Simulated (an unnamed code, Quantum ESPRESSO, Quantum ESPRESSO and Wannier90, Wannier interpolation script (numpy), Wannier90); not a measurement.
**Berry curvature and Hall response of Fe**

Wanted: a Wannier model of Fe with spin–orbit coupling, checked against the run, and its Hall response.

Calculated with Quantum ESPRESSO and Wannier90; PBEsol, plane waves, spinors with spin–orbit coupling; Wannier interpolation.

## (1) Starting point

The structure is orthorhombic, space group Fmmm (No. 69). The conventional cell has a = 3.400 Å, b = 3.452 Å, c = 3.710 Å, α = 90.00°, β = 90.00°, γ = 90.00°. Fe has 12 Fe at 2.42 to 2.53 Å nearest.

The cell is taken from the Materials Project. This is not the structure that the element takes at ambient conditions.

## (2) SCF on spinors

Anomalous and spin Hall currents need spin–orbit coupling here, so the states are spinors from the start. The run fixes the density and the energy scale for the windows of the Wannier step. With the coupling on, the direction of the moments lowers the symmetry and decides which components may be finite.

Starting order: parallel moments, majority spin along (0.00, 0.00, 1.00).

scf.in reads:

```
&control
  calculation = 'scf', prefix = 'w', outdir = './tmp', pseudo_dir = './pseudo'
/
&system
  ibrav = 0, nat = 2, ntyp = 1
  ecutwfc = 77
  occupations = 'smearing', smearing = 'fd', degauss = 0.003675
  nbnd = 55
  noncolin = .true., lspinorb = .true.
  starting_magnetization(1) = 0.262, angle1(1) = 0.0000, angle2(1) = 0.0000
/
&electrons
  conv_thr = 1e-09, mixing_beta = 0.4, mixing_mode = 'plain', electron_maxstep = 100
/
CELL_PARAMETERS angstrom
 1.70007537 -1.72623566 0.00000000
 1.70007537 1.72623566 0.00000000
 0.00000000 0.00000000 3.70970325
ATOMIC_SPECIES
 Fe 1.0 Fe.upf
ATOMIC_POSITIONS crystal
 Fe 0.50000000 0.50000000 0.50000000
 Fe 0.00000000 0.00000000 0.00000000
K_POINTS automatic
 9 9 6 0 0 0
```

The run is started by

```console
$ OMP_NUM_THREADS=1 mpirun -n 2 pw.x -nk 2 -in scf.in > scf.out
```

What it wrote:

```text
[excerpt: banner, timings and solver notes left out]
Program PWSCF v.7.5 starts
     bravais-lattice index     =            0
     lattice parameter (alat)  =       4.5785  a.u.
     unit-cell volume          =     146.9380 (a.u.)^3
     number of atoms/cell      =            2
     number of atomic types    =            1
     number of electrons       =        32.00
     number of Kohn-Sham states=           55
     kinetic-energy cutoff     =      77.0000  Ry
     charge density cutoff     =     308.0000  Ry
     scf convergence threshold =      1.0E-09
     mixing beta               =       0.4000
     number of iterations used =            8  plain     mixing
     Exchange-correlation= PBESOL
                           (   1   4  10   8   0   0   0)
     Noncollinear calculation with spin-orbit
     celldm(1)=   4.578501  celldm(2)=   0.000000  celldm(3)=   0.000000
     celldm(4)=   0.000000  celldm(5)=   0.000000  celldm(6)=   0.000000
     crystal axes: (cart. coord. in units of alat)
               a(1) = (   0.701687  -0.712485   0.000000 )
               a(2) = (   0.701687   0.712485   0.000000 )
               a(3) = (   0.000000   0.000000   1.531139 )
     reciprocal axes: (cart. coord. in units 2 pi/alat)
               b(1) = (  0.712568 -0.701769  0.000000 )
               b(2) = (  0.712568  0.701769 -0.000000 )
               b(3) = ( -0.000000  0.000000  0.653108 )
     PseudoPot. # 1 for Fe read from file:
     ./pseudo/Fe.upf
     Pseudo is Norm-conserving + core correction, Zval = 16.0
     Generated using ONCVPSP code by D. R. Hamann
     atomic species   valence    mass     pseudopotential
     Fe               16.00     1.00000     Fe( 1.00)
      8 Sym. Ops., with inversion, found
   Cartesian axes
     site n.     atom                  positions (alat units)
         1        Fe     tau(   1) = (   0.7016875   0.0000000   0.7655697  )
         2        Fe     tau(   2) = (   0.0000000   0.0000000   0.0000000  )
     number of k points=   100  Fermi-Dirac smearing, width (Ry)=  0.0037
     Number of k-points >= 100: set verbosity='high' to print them.
     Dense  grid:    13437 G-vectors     FFT dimensions: (  25,  25,  40)
     Estimated max dynamical RAM per process >     183.38 MB
     Estimated total dynamical RAM >     353.63 MB
     Generating pointlists ...
     new r_m :   0.4125 (alat units)  1.8886 (a.u.) for type    1
     Initial potential from superposition of free atoms
     starting charge      31.9993, renormalised to      32.0000
[... cut ...]
     estimated scf accuracy    <       0.00000002 Ry
     total magnetization       =    -0.00    -0.00     4.63 Bohr mag/cell
     absolute magnetization    =     4.78 Bohr mag/cell
     iteration # 13     ecut=    77.00 Ry     beta= 0.40
 ==============================================================================
     atom number    1 relative position :    0.7017   0.0000   0.7656
     charge :    14.367001  (integrated on a sphere of radius 0.413)
     magnetization :          0.000000   -0.000000    2.331967
     magnetization/charge:    0.000000   -0.000000    0.162314
     polar coord.: r, theta, phi [deg] :     2.331967    0.000000  360.000000
 ==============================================================================
 ==============================================================================
     atom number    2 relative position :    0.0000   0.0000   0.0000
     charge :    14.367160  (integrated on a sphere of radius 0.413)
     magnetization :          0.000000   -0.000000    2.332036
     magnetization/charge:    0.000000   -0.000000    0.162317
     polar coord.: r, theta, phi [deg] :     2.332036    0.000000  360.000000
 ==============================================================================
     End of self-consistent calculation
     Number of k-points >= 100: set verbosity='high' to print the bands.
     the Fermi energy is    19.4722 ev
!    total energy              =    -500.77732324 Ry
     estimated scf accuracy    <          5.0E-10 Ry
     smearing contrib. (-TS)   =      -0.00129746 Ry
     internal energy E=F+TS    =    -500.77602578 Ry
     The total energy is F=E-TS. E is the sum of the following terms:
     one-electron contribution =    -196.61011154 Ry
     hartree contribution      =     119.39848535 Ry
     xc contribution           =     -70.53525441 Ry
     ewald contribution        =    -353.02914518 Ry
     total magnetization       =     0.00    -0.00     4.63 Bohr mag/cell
     absolute magnetization    =     4.78 Bohr mag/cell
     convergence has been achieved in  13 iterations
     XML data file, charge density, pseudopotentials, collected wavefunctions
     Called by init_run:
     Called by electrons:
     Called by c_bands:
     Called by *egterg:
     Called by h_psi:
                                        0.00s GPU  (    2299 calls)
     General routines
     Parallel routines
=------------------------------------------------------------------------------=
   JOB DONE.
=------------------------------------------------------------------------------=
=------------------------------------------------------------------------------=
   JOB DONE.
=------------------------------------------------------------------------------=
```

Wall time 2.6 min (2 MPI ranks of Arm Neoverse V1, shared host); 5.2 min of CPU time.

This step gave:

```yaml
fermi_energy: 19.47 eV
magnetization: 0, 0, 4.63 μB
absolute_magnetization: 4.78 μB
```

Spin moment in the sphere by atom:

```tsv
atom	x (μB)	y (μB)	z (μB)	size
Fe1	0.00	0.00	2.33	2.33
Fe2	0.00	0.00	2.33	2.33
```

The run ends ferromagnetic, in the typed pattern.

## (3) States along a path

A path that lies mostly off the mesh serves as the test of the interpolation.

bands.in reads:

```
&control
  calculation = 'bands', prefix = 'w', outdir = './tmp', pseudo_dir = './pseudo', verbosity = 'low'
/
&system
  ibrav = 0, nat = 2, ntyp = 1
  ecutwfc = 77
  occupations = 'smearing', smearing = 'fd', degauss = 0.003675
  nbnd = 55
  noncolin = .true., lspinorb = .true.
  starting_magnetization(1) = 0.262, angle1(1) = 0.0000, angle2(1) = 0.0000
/
&electrons
  conv_thr = 1e-09, mixing_beta = 0.4, mixing_mode = 'plain', electron_maxstep = 100, diago_full_acc = .true.
/
CELL_PARAMETERS angstrom
 1.70007537 -1.72623566 0.00000000
 1.70007537 1.72623566 0.00000000
 0.00000000 0.00000000 3.70970325
ATOMIC_SPECIES
 Fe 1.0 Fe.upf
ATOMIC_POSITIONS crystal
 Fe 0.50000000 0.50000000 0.50000000
 Fe 0.00000000 0.00000000 0.00000000
K_POINTS crystal_b
6
 0.00000000 0.00000000 0.00000000 10
 -0.50000000 0.50000000 0.00000000 10
 -0.28246143 0.71753857 0.00000000 10
 0.28246143 0.28246143 1.00000000 10
 0.00000000 0.00000000 1.00000000 10
 -0.29122119 0.29122119 1.00000000 10
```

The run is started by

```console
$ OMP_NUM_THREADS=1 mpirun -n 2 pw.x -nk 2 -in bands.in > bands.out
```

What it wrote:

```text
[excerpt: banner, timings and solver notes left out]
[banner, memory and clock lines left out]
     bravais-lattice index     =            0
     lattice parameter (alat)  =       4.5785  a.u.
     unit-cell volume          =     146.9380 (a.u.)^3
     number of atoms/cell      =            2
     number of atomic types    =            1
     number of electrons       =        32.00
     number of Kohn-Sham states=           55
     kinetic-energy cutoff     =      77.0000  Ry
     charge density cutoff     =     308.0000  Ry
     Exchange-correlation= PBESOL
[...]
-68.2603 -68.2202 -65.7209 -65.6779 -35.2574 -35.2054 -34.8203 -34.6624
   -34.0747 -34.0218 -32.2712 -32.2056 -31.7721 -31.5870 -31.4602 -31.4031
    13.9426  14.6708  15.0237  15.5664  15.5768  16.8632  17.0507  17.3613
    17.5585  17.9192  18.2158  18.3173  18.5031  18.6783  18.7115  19.4342
    19.9502  20.5813  20.8263  20.9124  21.5293  22.0727  27.5933  28.2878
    28.5018  29.3244  29.7864  30.9093  31.8061  32.8047  37.2840  37.8077
    37.9749  38.0421  38.5993  38.7027  39.7619  40.5523  45.5864
     XML data file, pseudopotentials, collected wavefunctions
                                        0.00s GPU  (    1015 calls)
                                        0.00s GPU  (    1015 calls)
```

Elapsed: 42 s, on 2 MPI ranks; 83 s of CPU time.

## (4) Non-self-consistent run

This interface needs every point of a uniform mesh, without symmetry, and many empty states for the outer window.

nscf.in reads:

```
&control
  calculation = 'nscf', prefix = 'w', outdir = './tmp', pseudo_dir = './pseudo', verbosity = 'low'
/
&system
  ibrav = 0, nat = 2, ntyp = 1
  ecutwfc = 77
  occupations = 'smearing', smearing = 'fd', degauss = 0.003675
  nbnd = 90
  noncolin = .true., lspinorb = .true.
  starting_magnetization(1) = 0.262, angle1(1) = 0.0000, angle2(1) = 0.0000
  nosym = .true., noinv = .true.
/
&electrons
  conv_thr = 1e-09, mixing_beta = 0.4, mixing_mode = 'plain', electron_maxstep = 100, diago_full_acc = .true.
/
CELL_PARAMETERS angstrom
 1.70007537 -1.72623566 0.00000000
 1.70007537 1.72623566 0.00000000
 0.00000000 0.00000000 3.70970325
ATOMIC_SPECIES
 Fe 1.0 Fe.upf
ATOMIC_POSITIONS crystal
 Fe 0.50000000 0.50000000 0.50000000
 Fe 0.00000000 0.00000000 0.00000000
K_POINTS crystal
144
 0.0000000000 0.0000000000 0.0000000000 0.00694444
 0.0000000000 0.0000000000 0.2500000000 0.00694444
 0.0000000000 0.0000000000 0.5000000000 0.00694444
 ... (the rest of the uniform mesh)
```

The run is started by

```console
$ OMP_NUM_THREADS=1 mpirun -n 2 pw.x -nk 2 -in nscf.in > nscf.out
```

What it wrote:

```text
[excerpt: banner, timings and solver notes left out]
[banner, memory and clock lines left out]
     bravais-lattice index     =            0
     lattice parameter (alat)  =       4.5785  a.u.
     unit-cell volume          =     146.9380 (a.u.)^3
     number of atoms/cell      =            2
     number of atomic types    =            1
     number of electrons       =        32.00
     number of Kohn-Sham states=           90
     kinetic-energy cutoff     =      77.0000  Ry
     charge density cutoff     =     308.0000  Ry
[...]
new r_m :   0.4125 (alat units)  1.8886 (a.u.) for type    1
     The potential is recalculated from file :
     ./tmp/w.save/charge-density
     Starting wfcs are   40 randomized atomic wfcs +   50 random wfcs
     Band Structure Calculation
     End of band structure calculation
     Number of k-points >= 100: set verbosity='high' to print the bands.
     the Fermi energy is    19.4583 ev
     (compare with:    19.4722 eV, computed in scf)
     XML data file, pseudopotentials, collected wavefunctions
                                        0.00s GPU  (    2649 calls)
                                        0.00s GPU  (    2649 calls)
```

Wall time 4.1 min (2 MPI ranks); 8.3 min of CPU time.

## (5) Overlaps, projections and spin matrices

Overlaps between neighbouring points give spreads and the position operator; the spin matrices serve the spin current.

pw2wan.in reads:

```
&inputpp
  outdir = './tmp', prefix = 'w', seedname = 'w'
  write_mmn = .true., write_amn = .true., write_spn = .true., spn_formatted = .true.
/
```

The run is started by

```console
$ OMP_NUM_THREADS=1 mpirun -n 2 pw2wannier90.x -in pw2wan.in > pw2wannier90.out
```

What it wrote:

```text
[excerpt: banner, timings and solver notes left out]
[banner, memory and clock lines left out]
     Reading nscf_save data
     ./tmp/w.save/
     IMPORTANT: XC functional enforced from input :
     Exchange-correlation= PBESOL
                           (   1   4  10   8   0   0   0)
     Any further DFT definition will be discarded
     Please, verify this is what you really want
     Reading collected, re-writing distributed wavefunctions
      Spin CASE ( non-collinear )
  Wannier mode is: standalone
  -----------------
  *** Reading nnkp
  -----------------
[...]
0.701687    0.000000    0.765570  1  1  1    1.000000
[... cut ...]
  *** Compute  A projections
  Number of local k points =      144
  AMN calculated
  ---------------
  *** Compute  M
  ---------------
  Number of local k points =      144
  MMN calculated
  ------------------
  *** Compute  Spin
  ------------------
  Number of local k points =      144
  SPIN calculated
  *** Orbital terms are not computed
  *** SHC terms are not computed
  ----------------
  *** Write bands
  ----------------
  *** Plot info is not printed
  *** Parity info is not printed
  ------------
  *** Stop pp
  ------------
     Internal routines:
     Internal routines:
```

Wall time 70 s (2 MPI ranks); 2.3 min of CPU time.

## (6) Wannier90

The subspace is chosen for smoothness across the zone with the frozen states kept; with no localisation steps the functions are the projections of the trial orbitals on that subspace.

w.win reads:

```
num_wann = 36
num_bands = 74
exclude_bands = 1-16
dis_win_max = 70.62
dis_froz_max = 22.47
dis_num_iter = 100
dis_conv_tol = 1e-7
dis_mix_ratio = 0.8
num_iter = 0
conv_tol = 1e-6
conv_window = 4
num_print_cycles = 50
guiding_centres = true
spinors = true
spn_formatted = true
write_u_matrices = true
begin projections
f=0.500000,0.500000,0.500000:s;p;d
f=0.000000,0.000000,0.000000:s;p;d
end projections
begin unit_cell_cart
ang
 1.70007537 -1.72623566 0.00000000
 1.70007537 1.72623566 0.00000000
 0.00000000 0.00000000 3.70970325
end unit_cell_cart
begin atoms_frac
Fe 0.50000000 0.50000000 0.50000000
Fe 0.00000000 0.00000000 0.00000000
end atoms_frac
mp_grid = 6 6 4
begin kpoints
 0.0000000000 0.0000000000 0.0000000000
 0.0000000000 0.0000000000 0.2500000000
 0.0000000000 0.0000000000 0.5000000000
 ... (the rest of the uniform mesh)
end kpoints
```

The run is started by

```console
$ OMP_NUM_THREADS=1 mpirun -n 2 wannier90.x w > wannier90.out
```

What it wrote:

```text
[excerpt: banners, tables of k-points and intermediate centres left out]
                                    SYSTEM
                                    ------
                              Lattice Vectors (Ang)
                    a_1     1.700075  -1.726236   0.000000
                    a_2     1.700075   1.726236   0.000000
                    a_3     0.000000   0.000000   3.709703
                   Unit Cell Volume:      21.77396  (Ang^3)
                        Reciprocal-Space Vectors (Ang^-1)
                    b_1     1.847914  -1.819909   0.000000
                    b_2     1.847914   1.819909  -0.000000
                    b_3    -0.000000   0.000000   1.693716
 *----------------------------------------------------------------------------*
 |   Site       Fractional Coordinate          Cartesian Coordinate (Ang)     |
 +----------------------------------------------------------------------------+
 | fe   1   0.50000   0.50000   0.50000   |    1.70008   0.00000   1.85485    |
 | fe   2   0.00000   0.00000   0.00000   |    0.00000   0.00000   0.00000    |
 *----------------------------------------------------------------------------*
                                ------------
                                K-POINT GRID
[... cut ...]
  WF centre and spread   18  (  1.700075, -0.000000,  1.854852 )     0.54399417
  WF centre and spread   19  (  0.000000,  0.000000, -0.000000 )     1.68960458
  WF centre and spread   20  (  0.000000, -0.000000,  0.000000 )     1.69905930
  WF centre and spread   21  (  0.000000, -0.000000,  0.000000 )     1.58011711
  WF centre and spread   22  (  0.000000, -0.000000, -0.000000 )     1.61841087
  WF centre and spread   23  (  0.000000,  0.000000, -0.000000 )     1.65793687
  WF centre and spread   24  ( -0.000000, -0.000000,  0.000000 )     1.68428140
  WF centre and spread   25  (  0.000000, -0.000000, -0.000000 )     1.65527156
  WF centre and spread   26  ( -0.000000, -0.000000, -0.000000 )     1.68648879
  WF centre and spread   27  (  0.000000,  0.000000, -0.000000 )     0.52790319
  WF centre and spread   28  ( -0.000000,  0.000000,  0.000000 )     0.56787531
  WF centre and spread   29  (  0.000000, -0.000000, -0.000000 )     0.52362559
  WF centre and spread   30  (  0.000000,  0.000000,  0.000000 )     0.55617215
  WF centre and spread   31  (  0.000000, -0.000000,  0.000000 )     0.52318926
  WF centre and spread   32  ( -0.000000,  0.000000, -0.000000 )     0.55743068
  WF centre and spread   33  (  0.000000, -0.000000,  0.000000 )     0.52543452
  WF centre and spread   34  ( -0.000000,  0.000000,  0.000000 )     0.57459488
  WF centre and spread   35  ( -0.000000,  0.000000,  0.000000 )     0.52150041
  WF centre and spread   36  ( -0.000000, -0.000000, -0.000000 )     0.54398881
  Sum of centres and spreads ( 30.601357, -0.000000, 33.387329 )    37.38581284
         Spreads (Ang^2)       Omega I      =    20.256080392
        ================       Omega D      =     0.000024231
                               Omega OD     =    17.129708193
    Final Spread (Ang^2)       Omega Total  =    37.385812816
 Writing checkpoint file w.chk... done
 *---------------------------------------------------------------------------*
 |                               PLOTTING                                    |
 *---------------------------------------------------------------------------*
 *===========================================================================*
 *===========================================================================*
 All done: wannier90 exiting
```

Wannier90's subspace iteration was stopped at its cap, which is common practice; the check of the interpolation is the first test of the model.

Read from the output:

```
gauge-invariant spread : 20.26 Å²
diagonal spread        : 2.42e-5 Å²
off-diagonal spread    : 17.13 Å²
total spread           : 37.39 Å²
```

[end of part 1 of 4]

[Logs and program files are shortened in this print: banners, set-up blocks, solver, clock and traceback lines can be left out without a mark of their own.]

[Logs are printed without paths, hosts, clocks, repeated set-up lines and the standing remarks that a program may print on its own settings, such as how far it seeks lower states.]

[Hosts, paths, dates, database ids (printed as entryN), source tags and the programs' standing remarks are cut or masked in the printed files.]

[Where a cell is said to come from a database of computed structures, the database is the Materials Project.]

[Lattice constants of own cells that a recipe calls measured were typed without a cited source.]
